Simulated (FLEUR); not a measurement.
# Fe2B: a ladder in all numerical settings together, part 2 of 2

Wanted: the cheapest choice of all numerical settings together that holds the magnetic results of Fe2B.

FLEUR MaX-R8.1; PBE; all-electron FLAPW, Dirac cores, scalar-relativistic bands.

So far, largest spin moment in the muffin-tin sphere (μB): step 2 (rung 1 (Kmax 2.6 1/bohr, mesh 4×4×4), start ferro ++++) 1.90; step 3 (rung 1 (Kmax 2.6 1/bohr, mesh 4×4×4), start antiferro ++--) 1.15; step 4 (rung 2 (Kmax 3.2 1/bohr, mesh 6×6×6), start ferro ++++) 1.86; step 6 (rung 3 (Kmax 4 1/bohr, mesh 8×8×8), start ferro ++++) 1.97; step 7 (rung 3 (Kmax 4 1/bohr, mesh 8×8×8), start antiferro ++--) 1.04.

The database entry behind the starting cell differs from later determinations by our own check (0.1 to 0.3 % short, probably kX units), so it need not match the best structure at ambient conditions.

### 8. Rung 4 (Kmax 4.6 1/bohr, mesh 12×12×12), start ferro ++++

The k list default-1 (kpts.xml, not shown) is a Γ-centred 12×12×12 mesh.

Contents of inp.xml:

```
<?xml version="1.0" encoding="UTF-8" standalone="no"?>
<fleurInput fleurInputVersion="0.39">
   <comment>
      Fe2B
   </comment>
   <calculationSetup>
      <cutoffs Kmax="4.6" Gmax="13.8" GmaxXC="13.8" numbands="0"/>
      <scfLoop itmax="90" minDistance="0.00002" maxIterBroyd="15" imix="Anderson" alpha="0.05" precondParam="0.0" spinf="2.0" sdNocoIR="T"/>
      <coreElectrons ctail="T" frcor="F" kcrel="0" coretail_lmax="0"/>
      <xcFunctional name="pbe" relativisticCorrections="F"/>
      <magnetism jspins="2"/>
      <soc l_soc="F" theta="0.0" phi="0.0" spav="F"/>
      <expertModes spex="0" secvar="F"/>
      <geometryOptimization l_f="F" forcealpha="1.0" forcemix="BFGS" epsdisp="0.00001" epsforce="0.00001"/>
      <ldaU l_linMix="F" mixParam="0.05" spinf="1.0"/>
   </calculationSetup>
   <cell>
      <bzIntegration valenceElectrons="70.0" mode="hist" fermiSmearingEnergy="0.00293995">
         <kPointListSelection listName="default-1"/>
         <xi:include xmlns:xi="http://www.w3.org/2001/XInclude" href="kpts.xml"> </xi:include>
      </bzIntegration>
      <xi:include xmlns:xi="http://www.w3.org/2001/XInclude" href="sym.xml"> </xi:include>
      <bulkLattice scale="1.0">
         <bravaisMatrix>
            <row-1>   -4.8178567546676998     4.8178567546676998     4.0062193841519997</row-1>
            <row-2>    4.8178567546676998    -4.8178567546676998     4.0062193841519997</row-2>
            <row-3>    4.8178567546676998     4.8178567546676998    -4.0062193841519997</row-3>
         </bravaisMatrix>
      </bulkLattice>
   </cell>
   <atomSpecies>
      <species name="Iron (Fe) 2.801" element="Fe" atomicNumber="26">
         <mtSphere radius="2.05" gridPoints="677" logIncrement="0.018"/>
         <atomicCutoffs lmax="10" lnonsphr="8"/>
         <electronConfig flipSpins="F">
            <coreConfig>(1s1/2) (2s1/2) (2p1/2) (2p3/2)</coreConfig>
            <valenceConfig>(3s1/2) (3p1/2) (3p3/2) (4s1/2) (3d3/2) (3d5/2)</valenceConfig>
            <stateOccupation state="(3d3/2)" spinUp="1.4005" spinDown="0.9995"/>
            <stateOccupation state="(3d5/2)" spinUp="3.0" spinDown="0.6"/>
         </electronConfig>
         <energyParameters s="4" p="4" d="3" f="4"/>
         <lo type="SCLO" l="0" n="3" eDeriv="0"/>
         <lo type="SCLO" l="1" n="3" eDeriv="0"/>
      </species>
      <species name="Boron (B)" element="B" atomicNumber="5">
         <mtSphere radius="1.95" gridPoints="645" logIncrement="0.016"/>
         <atomicCutoffs lmax="10" lnonsphr="8"/>
         <electronConfig flipSpins="F">
            <coreConfig>(1s1/2)</coreConfig>
            <valenceConfig>(2s1/2) (2p1/2) (2p3/2)</valenceConfig>
            <stateOccupation state="(2p1/2)" spinUp="0.166667" spinDown="0.166667"/>
            <stateOccupation state="(2p3/2)" spinUp="0.333333" spinDown="0.333333"/>
         </electronConfig>
         <energyParameters s="2" p="2" d="3" f="4"/>
      </species>
   </atomSpecies>
   <atomGroups>
      <atomGroup species="Iron (Fe) 2.801">
         <relPos label="                   1">.1670000000 -.3330000000 -.1660000000</relPos>
         <relPos label="                   2">.3330000000 .1670000000 1.000/2.000</relPos>
         <relPos label="                   3">-.1670000000 .3330000000 .1660000000</relPos>
         <relPos label="                   4">-.3330000000 -.1670000000 1.000/2.000</relPos>
         <force calculate="T" relaxXYZ="TTT"/>
      </atomGroup>
      <atomGroup species="Boron (B)">
         <relPos label="                   5">-1.000/4.000 -1.000/4.000 .0000000000</relPos>
         <relPos label="                   6">1.000/4.000 1.000/4.000 .0000000000</relPos>
         <force calculate="T" relaxXYZ="TTT"/>
      </atomGroup>
   </atomGroups>
   <output dos="F" band="F" slice="F">
      <bandDOS minEnergy="-.5*Htr" maxEnergy="0.5*Htr" sigma="0.015" storeEVData="T"/>
      <plotting iplot="0" polar="F">
         <plot TwoD="T" vec1="  1.0  0.0  0.0" vec2="  0.0  1.0  0.0" vec3="  0.0  0.0  1.0" zero="  0.0  0.0  0.0" file="plot"/>
      </plotting>
      <moessbauerParams electricFieldGradient="F" isomerShift="F" coreHyperfine="F" valenceHyperfine="F"/>
   </output>
</fleurInput>
```

Contents of crystal.txt:

```
Fe2B
&input film=F cartesian=F /
-2.54950000000  2.54950000000  2.12000000000
2.54950000000  -2.54950000000  2.12000000000
2.54950000000  2.54950000000  -2.12000000000
1.8897261246
1.0 1.0 1.0

6
26 0.16700000000  0.66700000000  0.83400000000 : 2.801
26 0.33300000000  0.16700000000  0.50000000000 : 2.801
26 0.83300000000  0.33300000000  0.16600000000 : 2.801
26 0.66700000000  0.83300000000  0.50000000000 : 2.801
5 0.75000000000  0.75000000000  0.00000000000
5 0.25000000000  0.25000000000  0.00000000000

&kpt div1=12 div2=12 div3=12 gamma=T /
```

Run with:

```sh
OMP_NUM_THREADS=1 inpgen -f crystal.txt > inpgen.log  # inp.xml is then edited as shown
OMP_NUM_THREADS=1 mpirun -n 4 fleur_MPI > fleur.log
```

The job ended after 8.4 min (4 MPI ranks of Intel Xeon Platinum 8259CL at 2.50GHz (Skylake/Cascade Lake), shared host; peak memory 0.44 GiB).

Read from the output:

* free energy: -139893.5323 eV
* program's band gap on this mesh (in a metal only a level spacing): 0.003656 eV
* magnetization: 7.532 μB
* final state: ferromagnetic, with opposed induced moments
* largest moment: 1.978 μB

The largest moment moves by +0.01 μB from rung 3, at 6.0 times its CPU time.

### 9. Rung 4 (Kmax 4.6 1/bohr, mesh 12×12×12), start antiferro ++--

inp.xml, as its differences from that of step 8:

```diff
@@ -44,2 +44,15 @@
       </species>
+      <species name="Iron (Fe) -2.801" element="Fe" atomicNumber="26">
+         <mtSphere radius="2.05" gridPoints="677" logIncrement="0.018"/>
+         <atomicCutoffs lmax="10" lnonsphr="8"/>
+         <electronConfig flipSpins="F">
+            <coreConfig>(1s1/2) (2s1/2) (2p1/2) (2p3/2)</coreConfig>
+            <valenceConfig>(3s1/2) (3p1/2) (3p3/2) (4s1/2) (3d3/2) (3d5/2)</valenceConfig>
+            <stateOccupation state="(3d3/2)" spinUp="0.9995" spinDown="1.4005"/>
+            <stateOccupation state="(3d5/2)" spinUp="0.6" spinDown="3.0"/>
+         </electronConfig>
+         <energyParameters s="4" p="4" d="3" f="4"/>
+         <lo type="SCLO" l="0" n="3" eDeriv="0"/>
+         <lo type="SCLO" l="1" n="3" eDeriv="0"/>
+      </species>
       <species name="Boron (B)" element="B" atomicNumber="5">
@@ -60,2 +73,5 @@
          <relPos label="                   2">.3330000000 .1670000000 1.000/2.000</relPos>
+         <force calculate="T" relaxXYZ="TTT"/>
+      </atomGroup>
+      <atomGroup species="Iron (Fe) -2.801">
          <relPos label="                   3">-.1670000000 .3330000000 .1660000000</relPos>
```

crystal.txt, as its differences from that of step 8:

```diff
@@ -11,4 +11,4 @@
 26 0.33300000000  0.16700000000  0.50000000000 : 2.801
-26 0.83300000000  0.33300000000  0.16600000000 : 2.801
-26 0.66700000000  0.83300000000  0.50000000000 : 2.801
+26 0.83300000000  0.33300000000  0.16600000000 : -2.801
+26 0.66700000000  0.83300000000  0.50000000000 : -2.801
 5 0.75000000000  0.75000000000  0.00000000000
```

Wall time 73 min (4 MPI ranks); peak memory 0.82 GiB.

Read from the output:

```yaml
free_energy: -139892.7098 eV
program_s_band_gap_on_this_mesh_in_a_metal_only_a_level_spacing: 3.68e-7 eV
magnetization: 0 μB
final_state: antiferromagnetic
largest_moment: 1.046 μB
```

This start lies +205.6 meV a seeded atom from the first, a change of +0.4 meV since rung 3; its largest moment is 1.05 μB.

### 10. A faulty input

A slip in the input shows what the program catches and what it lets pass.

Contents of inp.xml:

```
<?xml version="1.0" encoding="UTF-8" standalone="no"?>
<fleurInput fleurInputVersion="0.39">
   <comment>
      Fe2B
   </comment>
   <calculationSetup>
      <cutoffs Kmax="4.0" Gmax="12.0" GmaxXC="12.0" numbands="0"/>
      <scfLoop itmax="100" minDistance="0.00002" maxIterBroyd="15" imix="straight" alpha="0.003" precondParam="0.0" spinf="2.0" sdNocoIR="T"/>
      <coreElectrons ctail="T" frcor="F" kcrel="0" coretail_lmax="0"/>
      <xcFunctional name="pbe" relativisticCorrections="F"/>
      <magnetism jspins="2"/>
      <soc l_soc="F" theta="0.0" phi="0.0" spav="F"/>
      <expertModes spex="0" secvar="F"/>
      <geometryOptimization l_f="F" forcealpha="1.0" forcemix="BFGS" epsdisp="0.00001" epsforce="0.00001"/>
      <ldaU l_linMix="F" mixParam="0.05" spinf="1.0"/>
   </calculationSetup>
   <cell>
      <bzIntegration valenceElectrons="70.0" mode="hist" fermiSmearingEnergy="0.00293995">
         <kPointListSelection listName="default-1"/>
         <xi:include xmlns:xi="http://www.w3.org/2001/XInclude" href="kpts.xml"> </xi:include>
      </bzIntegration>
      <xi:include xmlns:xi="http://www.w3.org/2001/XInclude" href="sym.xml"> </xi:include>
      <bulkLattice scale="1.0">
         <bravaisMatrix>
            <row-1>   -4.8178567546676998     4.8178567546676998     4.0062193841519997</row-1>
            <row-2>    4.8178567546676998    -4.8178567546676998     4.0062193841519997</row-2>
            <row-3>    4.8178567546676998     4.8178567546676998    -4.0062193841519997</row-3>
         </bravaisMatrix>
      </bulkLattice>
   </cell>
   <atomSpecies>
      <species name="Iron (Fe) 2.801" element="Fe" atomicNumber="26">
         <mtSphere radius="2.05" gridPoints="677" logIncrement="0.018"/>
         <atomicCutoffs lmax="8" lnonsphr="6"/>
         <electronConfig flipSpins="F">
            <coreConfig>(1s1/2) (2s1/2) (2p1/2) (2p3/2)</coreConfig>
            <valenceConfig>(3s1/2) (3p1/2) (3p3/2) (4s1/2) (3d3/2) (3d5/2)</valenceConfig>
            <stateOccupation state="(3d3/2)" spinUp="1.4005" spinDown="0.9995"/>
            <stateOccupation state="(3d5/2)" spinUp="3.0" spinDown="0.6"/>
         </electronConfig>
         <energyParameters s="4" p="4" d="3" f="4"/>
         <lo type="SCLO" l="0" n="3" eDeriv="0"/>
         <lo type="SCLO" l="1" n="3" eDeriv="0"/>
      </species>
      <species name="Boron (B)" element="B" atomicNumber="5">
         <mtSphere radius="1.95" gridPoints="645" logIncrement="0.016"/>
         <atomicCutoffs lmax="8" lnonsphr="6"/>
         <electronConfig flipSpins="F">
            <coreConfig>(1s1/2)</coreConfig>
            <valenceConfig>(2s1/2) (2p1/2) (2p3/2)</valenceConfig>
            <stateOccupation state="(2p1/2)" spinUp="0.166667" spinDown="0.166667"/>
            <stateOccupation state="(2p3/2)" spinUp="0.333333" spinDown="0.333333"/>
         </electronConfig>
         <energyParameters s="2" p="2" d="3" f="4"/>
      </species>
   </atomSpecies>
   <atomGroups>
      <atomGroup species="Iron (Fe) 2.801">
         <relPos label="                   1">.1670000000 -.3330000000 -.1660000000</relPos>
         <relPos label="                   2">.3330000000 .1670000000 1.000/2.000</relPos>
         <relPos label="                   3">-.1670000000 .3330000000 .1660000000</relPos>
         <relPos label="                   4">-.3330000000 -.1670000000 1.000/2.000</relPos>
         <force calculate="T" relaxXYZ="TTT"/>
      </atomGroup>
      <atomGroup species="Boron (B)">
         <relPos label="                   5">-1.000/4.000 -1.000/4.000 .0000000000</relPos>
         <relPos label="                   6">1.000/4.000 1.000/4.000 .0000000000</relPos>
         <force calculate="T" relaxXYZ="TTT"/>
      </atomGroup>
   </atomGroups>
   <output dos="F" band="F" slice="F">
      <bandDOS minEnergy="-.5*Htr" maxEnergy="0.5*Htr" sigma="0.015" storeEVData="T"/>
      <plotting iplot="0" polar="F">
         <plot TwoD="T" vec1="  1.0  0.0  0.0" vec2="  0.0  1.0  0.0" vec3="  0.0  0.0  1.0" zero="  0.0  0.0  0.0" file="plot"/>
      </plotting>
      <moessbauerParams electricFieldGradient="F" isomerShift="F" coreHyperfine="F" valenceHyperfine="F"/>
   </output>
</fleurInput>
```

Contents of crystal.txt:

```
Fe2B
&input film=F cartesian=F /
-2.54950000000  2.54950000000  2.12000000000
2.54950000000  -2.54950000000  2.12000000000
2.54950000000  2.54950000000  -2.12000000000
1.8897261246
1.0 1.0 1.0

6
26 0.16700000000  0.66700000000  0.83400000000 : 2.801
26 0.33300000000  0.16700000000  0.50000000000 : 2.801
26 0.83300000000  0.33300000000  0.16600000000 : 2.801
26 0.66700000000  0.83300000000  0.50000000000 : 2.801
5 0.75000000000  0.75000000000  0.00000000000
5 0.25000000000  0.25000000000  0.00000000000

&kpt div1=12 div2=12 div3=12 gamma=T /
```

It took 4 min on 4 MPI ranks; peak memory 0.32 GiB.

The run was cut off at its time limit.

The fault in the input: linear mixing far too weak.

After 29 cycles the density distance stands at 12 me/bohr³, falling at every cycle, but slowly.

Each cycle moves so little that the limit comes first; a mixer with history is the cure.

### 11. Side by side

Ladder, by row:

```csv
rung,Kmax (1/bohr),mesh,"lmax, lnonsphr",state from the first start,state from the second start,second less first (meV a seeded atom),"moment, first (μB)","moment, second (μB)","CPU time (s), all starts"
1,2.6,4x4x4,"6, 4",ferromagnetic,antiferromagnetic,282,1.901,1.15,200.5
3,4,8x8x8,"8, 6",ferromagnetic,antiferromagnetic,205.2,1.971,1.04,2285
4,4.6,12x12x12,"10, 8",ferromagnetic,antiferromagnetic,205.6,1.978,1.046,19533
```

### 12. Outcome

```json
{
 "range of the moment in the table, first start": "1.90 to 1.98 μB",
 "range of CPU time": "3.3 min to 5.4 h",
 "range of the energy difference": "205 to 282 meV a seeded atom",
 "first rung from which all stay within 10 meV of the last, moments within 0.06 μB": "3"
}
```

What this shows: From rung 3 on the result stays within 0.41 meV of the last rung, inside the margin of 10 meV (5 % of the last value, 2 meV at least; moments within 0.06 μB), at 12 % of the last rung's cost. The first start ends lower on every rung, so the sign of the difference is steady; whether functional and cell give the true order is another matter. Rung 2 gave no pair of finished runs and is missing from the table. Differences are of free energies, so a wide smearing enters them.

[Logs and program files are shortened in this print: banners, set-up blocks, solver, clock and traceback lines can be left out without a mark of their own.]

[Logs are printed without paths, hosts, clocks, repeated set-up lines and the standing remarks that a program may print on its own settings, such as how far it seeks lower states.]

[Hosts, paths, dates, database ids (printed as entryN), source tags and the programs' standing remarks are cut or masked in the printed files.]

[Where a cell is said to come from a database of computed structures, the database is the Materials Project.]
